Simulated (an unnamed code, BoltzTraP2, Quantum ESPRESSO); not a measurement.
# Quantum ESPRESSO and the unnamed code on the carriers of KF

Wanted: the same band-edge quantities of KF from two programs at one cell.

Method: DFT LDA, scalar-relativistic, plane waves, GBRV ultrasoft pseudopotentials, in the first sound run; inputs show where later runs differ, in Quantum ESPRESSO 7.5 and the unnamed code.

**1. Set-up**

The structure is cubic, space group Pm-3m (No. 221). Conventional cell: a = 3.083 Å, b = 3.083 Å, c = 3.083 Å, α = 90.00°, β = 90.00°, γ = 90.00°. Nearest to K lie 8 F at 2.67 Å. Nearest to F lie 8 K at 2.67 Å. Farther neighbours and most contacts between anions are not listed.

**2. Ground state, Quantum ESPRESSO**

The self-consistent density of the unstrained cell, on which its band runs build.

scf.in

```
&control
   calculation = 'scf'
   prefix = 'x'
   outdir = './tmp'
   pseudo_dir = './pseudo'
   tprnfor = .true.
   tstress = .true.
/
&system
   ibrav = 0
   nat = 2
   ntyp = 2
   ecutwfc = 45.0
   ecutrho = 270.0
   occupations = 'fixed'
   nbnd = 10
/
&electrons
   conv_thr = 1.0d-12
   mixing_beta = 0.7
   electron_maxstep = 100
/
ATOMIC_SPECIES
 K      39.0983  K.upf
 F      18.9984  F.upf
CELL_PARAMETERS angstrom
     3.082856486    0.000000000    0.000000000
     0.000000000    3.082856486    0.000000000
     0.000000000    0.000000000    3.082856486
ATOMIC_POSITIONS crystal
 K      0.000000000   0.000000000   0.000000000
 F      0.500000000   0.500000000   0.500000000
K_POINTS automatic
 6 6 6 0 0 0
```

The run is started by

```sh
$ OMP_NUM_THREADS=1 mpirun -n 4 pw.x -nk 4 -in scf.in > scf.out
```

Output:

```text
Program PWSCF v.7.5

     This program is part of the open-source Quantum ESPRESSO suite
     for quantum simulation of materials; please cite
         "P. Giannozzi et al., J. Phys.:Condens. Matter 21 395502 (2009);
         "P. Giannozzi et al., J. Phys.:Condens. Matter 29 465901 (2017);
         "P. Giannozzi et al., J. Chem. Phys. 152 154105 (2020);
     in publications or presentations arising from this work. More details at

     Message from routine setup:
     using ibrav=0 with symmetry is DISCOURAGED, use correct ibrav instead

     G-vector sticks info
     --------------------
     sticks:   dense  smooth     PW     G-vecs:    dense   smooth      PW
     Sum         733     489    161                14795     8121    1503

     Using Slab Decomposition

     bravais-lattice index     =            0
     lattice parameter (alat)  =       5.8258  a.u.
     unit-cell volume          =     197.7227 (a.u.)^3
     number of atoms/cell      =            2
     number of atomic types    =            2
     number of electrons       =        16.00
     number of Kohn-Sham states=           10
     kinetic-energy cutoff     =      45.0000  Ry
     charge density cutoff     =     270.0000  Ry
     scf convergence threshold =      1.0E-12
     mixing beta               =       0.7000
     number of iterations used =            8  plain     mixing
     Exchange-correlation=  SLA  PZ   NOGX NOGC
                           (   1   1   0   0   0   0   0)

     celldm(1)=   5.825754  celldm(2)=   0.000000  celldm(3)=   0.000000
     celldm(4)=   0.000000  celldm(5)=   0.000000  celldm(6)=   0.000000

     crystal axes: (cart. coord. in units of alat)
               a(1) = (   1.000000   0.000000   0.000000 )
               a(2) = (   0.000000   1.000000   0.000000 )
               a(3) = (   0.000000   0.000000   1.000000 )

     reciprocal axes: (cart. coord. in units 2 pi/alat)
               b(1) = (  1.000000  0.000000  0.000000 )
               b(2) = (  0.000000  1.000000  0.000000 )
               b(3) = (  0.000000  0.000000  1.000000 )

     PseudoPot. # 1 for K  read from file:
     ./pseudo/K.upf
     Pseudo is Ultrasoft + core correction, Zval =  9.0
     Using radial grid of  841 points,  6 beta functions with:
                l(1) =   0
                l(2) =   0
                l(3) =   1
                l(4) =   1
                l(5) =   2
                l(6) =   2
     Q(r) pseudized with  6 coefficients,  rinner =    1.500   1.500   1.500
                                                       1.500   1.500

     PseudoPot. # 2 for F  read from file:
     ./pseudo/F.upf
     Pseudo is Ultrasoft, Zval =  7.0
     Using radial grid of  799 points,  4 beta functions with:
                l(1) =   0
                l(2) =   0
                l(3) =   1
                l(4) =   1
     Q(r) pseudized with  8 coefficients,  rinner =    0.950   0.950   0.950

     atomic species   valence    mass     pseudopotential
     K                 9.00    39.09830     K ( 1.00)
     F                 7.00    18.99840     F ( 1.00)

     48 Sym. Ops., with inversion, found

   Cartesian axes

     site n.     atom                  positions (alat units)
         1        K      tau(   1) = (   0.0000000   0.0000000   0.0000000  )
         2        F      tau(   2) = (   0.5000000   0.5000000   0.5000000  )

     number of k points=    20
                       cart. coord. in units 2pi/alat
        k(    1) = (   0.0000000   0.0000000   0.0000000), wk =   0.0092593
        k(    2) = (   0.0000000   0.0000000   0.1666667), wk =   0.0555556
        k(    3) = (   0.0000000   0.0000000   0.3333333), wk =   0.0555556
        k(    4) = (   0.0000000   0.0000000  -0.5000000), wk =   0.0277778
        k(    5) = (   0.0000000   0.1666667   0.1666667), wk =   0.1111111
        k(    6) = (   0.0000000   0.1666667   0.3333333), wk =   0.2222222
        k(    7) = (   0.0000000   0.1666667  -0.5000000), wk =   0.1111111
        k(    8) = (   0.0000000   0.3333333   0.3333333), wk =   0.1111111
        k(    9) = (   0.0000000   0.3333333  -0.5000000), wk =   0.1111111
        k(   10) = (   0.0000000  -0.5000000  -0.5000000), wk =   0.0277778
        k(   11) = (   0.1666667   0.1666667   0.1666667), wk =   0.0740741
        k(   12) = (   0.1666667   0.1666667   0.3333333), wk =   0.2222222
        k(   13) = (   0.1666667   0.1666667  -0.5000000), wk =   0.1111111
        k(   14) = (   0.1666667   0.3333333   0.3333333), wk =   0.2222222
        k(   15) = (   0.1666667   0.3333333  -0.5000000), wk =   0.2222222
        k(   16) = (   0.1666667  -0.5000000  -0.5000000), wk =   0.0555556
        k(   17) = (   0.3333333   0.3333333   0.3333333), wk =   0.0740741
        k(   18) = (   0.3333333   0.3333333  -0.5000000), wk =   0.1111111
        k(   19) = (   0.3333333  -0.5000000  -0.5000000), wk =   0.0555556
        k(   20) = (  -0.5000000  -0.5000000  -0.5000000), wk =   0.0092593

     Dense  grid:    14795 G-vectors     FFT dimensions: (  32,  32,  32)

     Smooth grid:     8121 G-vectors     FFT dimensions: (  25,  25,  25)

     Initial potential from superposition of free atoms

     starting charge      15.4972, renormalised to      16.0000
     Starting wfcs are   12 randomized atomic wfcs

     per-process dynamical memory:    17.3 Mb

     Self-consistent Calculation

     iteration #  1     ecut=    45.00 Ry     beta= 0.70
     Davidson diagonalization with overlap
     ethr =  1.00E-02,  avg # of iterations =  6.1

     Threshold (ethr) on eigenvalues was too large:
     Diagonalizing with lowered threshold

     Davidson diagonalization with overlap
     ethr =  9.15E-04,  avg # of iterations =  3.3

     total energy              =    -105.71595583 Ry
     estimated scf accuracy    <       0.12249731 Ry

     iteration #  2     ecut=    45.00 Ry     beta= 0.70
     Davidson diagonalization with overlap
     ethr =  7.66E-04,  avg # of iterations =  4.2

     total energy              =    -105.74424747 Ry
     estimated scf accuracy    <       0.06891833 Ry

     iteration #  3     ecut=    45.00 Ry     beta= 0.70
     Davidson diagonalization with overlap
     ethr =  4.31E-04,  avg # of iterations =  3.0

     total energy              =    -105.76148125 Ry
     estimated scf accuracy    <       0.00267467 Ry

     iteration #  4     ecut=    45.00 Ry     beta= 0.70
     Davidson diagonalization with overlap
     ethr =  1.67E-05,  avg # of iterations =  7.4

     total energy              =    -105.76274709 Ry
     estimated scf accuracy    <       0.00007396 Ry

     iteration #  5     ecut=    45.00 Ry     beta= 0.70
     Davidson diagonalization with overlap
     ethr =  4.62E-07,  avg # of iterations =  6.0

     total energy              =    -105.76280398 Ry
     estimated scf accuracy    <       0.00001832 Ry

     iteration #  6     ecut=    45.00 Ry     beta= 0.70
     Davidson diagonalization with overlap
     ethr =  1.15E-07,  avg # of iterations =  3.9

     total energy              =    -105.76281005 Ry
     estimated scf accuracy    <       0.00000550 Ry

     iteration #  7     ecut=    45.00 Ry     beta= 0.70
     Davidson diagonalization with overlap
     ethr =  3.44E-08,  avg # of iterations =  2.9

     total energy              =    -105.76281164 Ry
     estimated scf accuracy    <       0.00000011 Ry

     iteration #  8     ecut=    45.00 Ry     beta= 0.70
     Davidson diagonalization with overlap
     ethr =  6.90E-10,  avg # of iterations =  5.2

     total energy              =    -105.76281180 Ry
     estimated scf accuracy    <          1.6E-09 Ry

     iteration #  9     ecut=    45.00 Ry     beta= 0.70
     Davidson diagonalization with overlap
     ethr =  9.97E-12,  avg # of iterations =  5.3

     total energy              =    -105.76281180 Ry
     estimated scf accuracy    <          6.8E-10 Ry

     iteration # 10     ecut=    45.00 Ry     beta= 0.70
     Davidson diagonalization with overlap
     ethr =  4.27E-12,  avg # of iterations =  2.8

     End of self-consistent calculation

          k = 0.0000 0.0000 0.0000 (  1021 PWs)   bands (ev):

   -22.5305 -14.9164  -5.4692  -5.4692  -5.4692   3.7110   3.7110   3.7110
    10.9174  11.9704

          k = 0.0000 0.0000 0.1667 (   993 PWs)   bands (ev):

   -22.4682 -14.9466  -5.7362  -5.4194  -5.4194   3.2656   3.6567   3.6567
    11.7182  12.2208

          k = 0.0000 0.0000 0.3333 (  1000 PWs)   bands (ev):

   -22.3390 -15.0168  -6.2163  -5.3177  -5.3177   2.5101   3.5419   3.5419
    12.8156  13.2074

          k = 0.0000 0.0000-0.5000 (  1020 PWs)   bands (ev):

   -22.2719 -15.0572  -6.4326  -5.2657  -5.2657   2.1774   3.4812   3.4812
    13.1839  13.9737

          k = 0.0000 0.1667 0.1667 (   995 PWs)   bands (ev):

   -22.4092 -14.9565  -5.8079  -5.6265  -5.3739   3.1114   3.5068   3.6297
    12.2697  12.7870

          k = 0.0000 0.1667 0.3333 (  1010 PWs)   bands (ev):

   -22.2874 -14.9841  -6.2688  -5.6693  -5.2806   2.6554   3.4030   3.5701
    13.0456  13.7082

          k = 0.0000 0.1667-0.5000 (  1010 PWs)   bands (ev):

   -22.2242 -15.0022  -6.4988  -5.6684  -5.2329   2.4344   3.3628   3.5373
    13.3716  14.5672

          k = 0.0000 0.3333 0.3333 (  1009 PWs)   bands (ev):

   -22.1812 -14.9199  -6.4295  -6.2518  -5.2049   2.8485   3.2045   3.6255
    13.0872  13.4894

          k = 0.0000 0.3333-0.5000 (  1008 PWs)   bands (ev):

   -22.1266 -14.8886  -6.6406  -6.3881  -5.1663   2.8817   3.1648   3.6526
    13.0300  13.1939

          k = 0.0000-0.5000-0.5000 (  1024 PWs)   bands (ev):

   -22.0766 -14.8299  -6.7162  -6.7162  -5.1330   3.0838   3.0838   3.7120
    12.4441  13.0556

          k = 0.1667 0.1667 0.1667 (   997 PWs)   bands (ev):

   -22.3531 -14.9525  -5.7472  -5.7472  -5.5805   3.1422   3.4265   3.4265
    12.9239  13.4774

          k = 0.1667 0.1667 0.3333 (  1010 PWs)   bands (ev):

   -22.2374 -14.9501  -6.2755  -5.6506  -5.6215   2.7874   3.2565   3.4732
    13.8484  13.9037

          k = 0.1667 0.1667-0.5000 (  1006 PWs)   bands (ev):

   -22.1776 -14.9522  -6.5264  -5.6758  -5.5564   2.5793   3.1667   3.5435
    14.1750  14.3502

          k = 0.1667 0.3333 0.3333 (  1008 PWs)   bands (ev):

   -22.1347 -14.8827  -6.3492  -6.2364  -5.5540   2.8526   3.0522   3.3774
    13.7708  14.2485

          k = 0.1667 0.3333-0.5000 (  1002 PWs)   bands (ev):

   -22.0820 -14.8493  -6.5906  -6.3128  -5.5066   2.8032   2.9412   3.4184
    13.4725  14.2544

          k = 0.1667-0.5000-0.5000 (  1016 PWs)   bands (ev):

   -22.0331 -14.7963  -6.6276  -6.6276  -5.4568   2.8904   2.8904   3.3055
    13.0632  14.1595

          k = 0.3333 0.3333 0.3333 (  1009 PWs)   bands (ev):

   -22.0396 -14.8072  -6.2218  -6.1810  -6.1810   2.7346   2.7346   3.0278
    14.2760  15.2879

          k = 0.3333 0.3333-0.5000 (  1008 PWs)   bands (ev):

   -21.9908 -14.7689  -6.4904  -6.1972  -6.0924   2.5691   2.6062   2.9309
    14.1593  15.0226

          k = 0.3333-0.5000-0.5000 (  1016 PWs)   bands (ev):

   -21.9442 -14.7279  -6.4403  -6.4403  -6.0590   2.4915   2.4915   2.6000
    14.2377  15.0431

          k =-0.5000-0.5000-0.5000 (   968 PWs)   bands (ev):

   -21.8987 -14.6932  -6.3405  -6.3405  -6.3405   2.2857   2.2857   2.2857
    14.8163  14.8163

     highest occupied, lowest unoccupied level (ev):     3.7120   10.9174

!    total energy              =    -105.76281180 Ry
     estimated scf accuracy    <          1.5E-13 Ry

     The total energy is the sum of the following terms:
     one-electron contribution =     -30.54146039 Ry
     hartree contribution      =      23.64641372 Ry
     xc contribution           =     -18.20995345 Ry
     ewald contribution        =     -80.65781169 Ry

     convergence has been achieved in  10 iterations

     Forces acting on atoms (cartesian axes, Ry/au):

     atom    1 type  1   force =     0.00000000    0.00000000    0.00000000
     atom    2 type  2   force =     0.00000000    0.00000000    0.00000000

     Total force =     0.000000     Total SCF correction =     0.000000

     Computing stress (Cartesian axis) and pressure

          total   stress  (Ry/bohr**3)                   (kbar)     P=       -3.51
  -0.00002387   0.00000000   0.00000000           -3.51        0.00        0.00
   0.00000000  -0.00002387   0.00000000            0.00       -3.51        0.00
   0.00000000   0.00000000  -0.00002387            0.00        0.00       -3.51

     Writing all to output data dir ./tmp/x.save/ :
     XML data file, charge density, pseudopotentials, collected wavefunctions

   JOB DONE.
```

Run time: 1.8 s. Hardware: 4 MPI ranks of Arm Neoverse V2, shared host; peak memory 0.08 GiB; 7 s of CPU time.

A gap read on the k-mesh alone can miss the band edges.

Numbers from this step:

| Item | Value |
| --- | --- |
| free energy | -1438.9764 eV |
| energy per atom | -719.4882 eV |
| volume per atom | 14.65 Å³ |
| pressure | -0.351 GPa |
| gap on the ground-state mesh | 7.205 eV |

At this level the gap is 7.21 eV on the k-mesh of the self-consistent run, which can miss the band edges.

(Part 1 of 4 ends here.)

[Launcher and loader lines and one remark on files are left out of these logs.]

[Logs are printed without paths, hosts, clocks, repeated set-up lines and the standing remarks that a program may print on its own settings, such as how far it seeks lower states.]

[Hosts, paths, dates, database ids (printed as entryN), source tags and the programs' standing remarks are cut or masked in the printed files.]
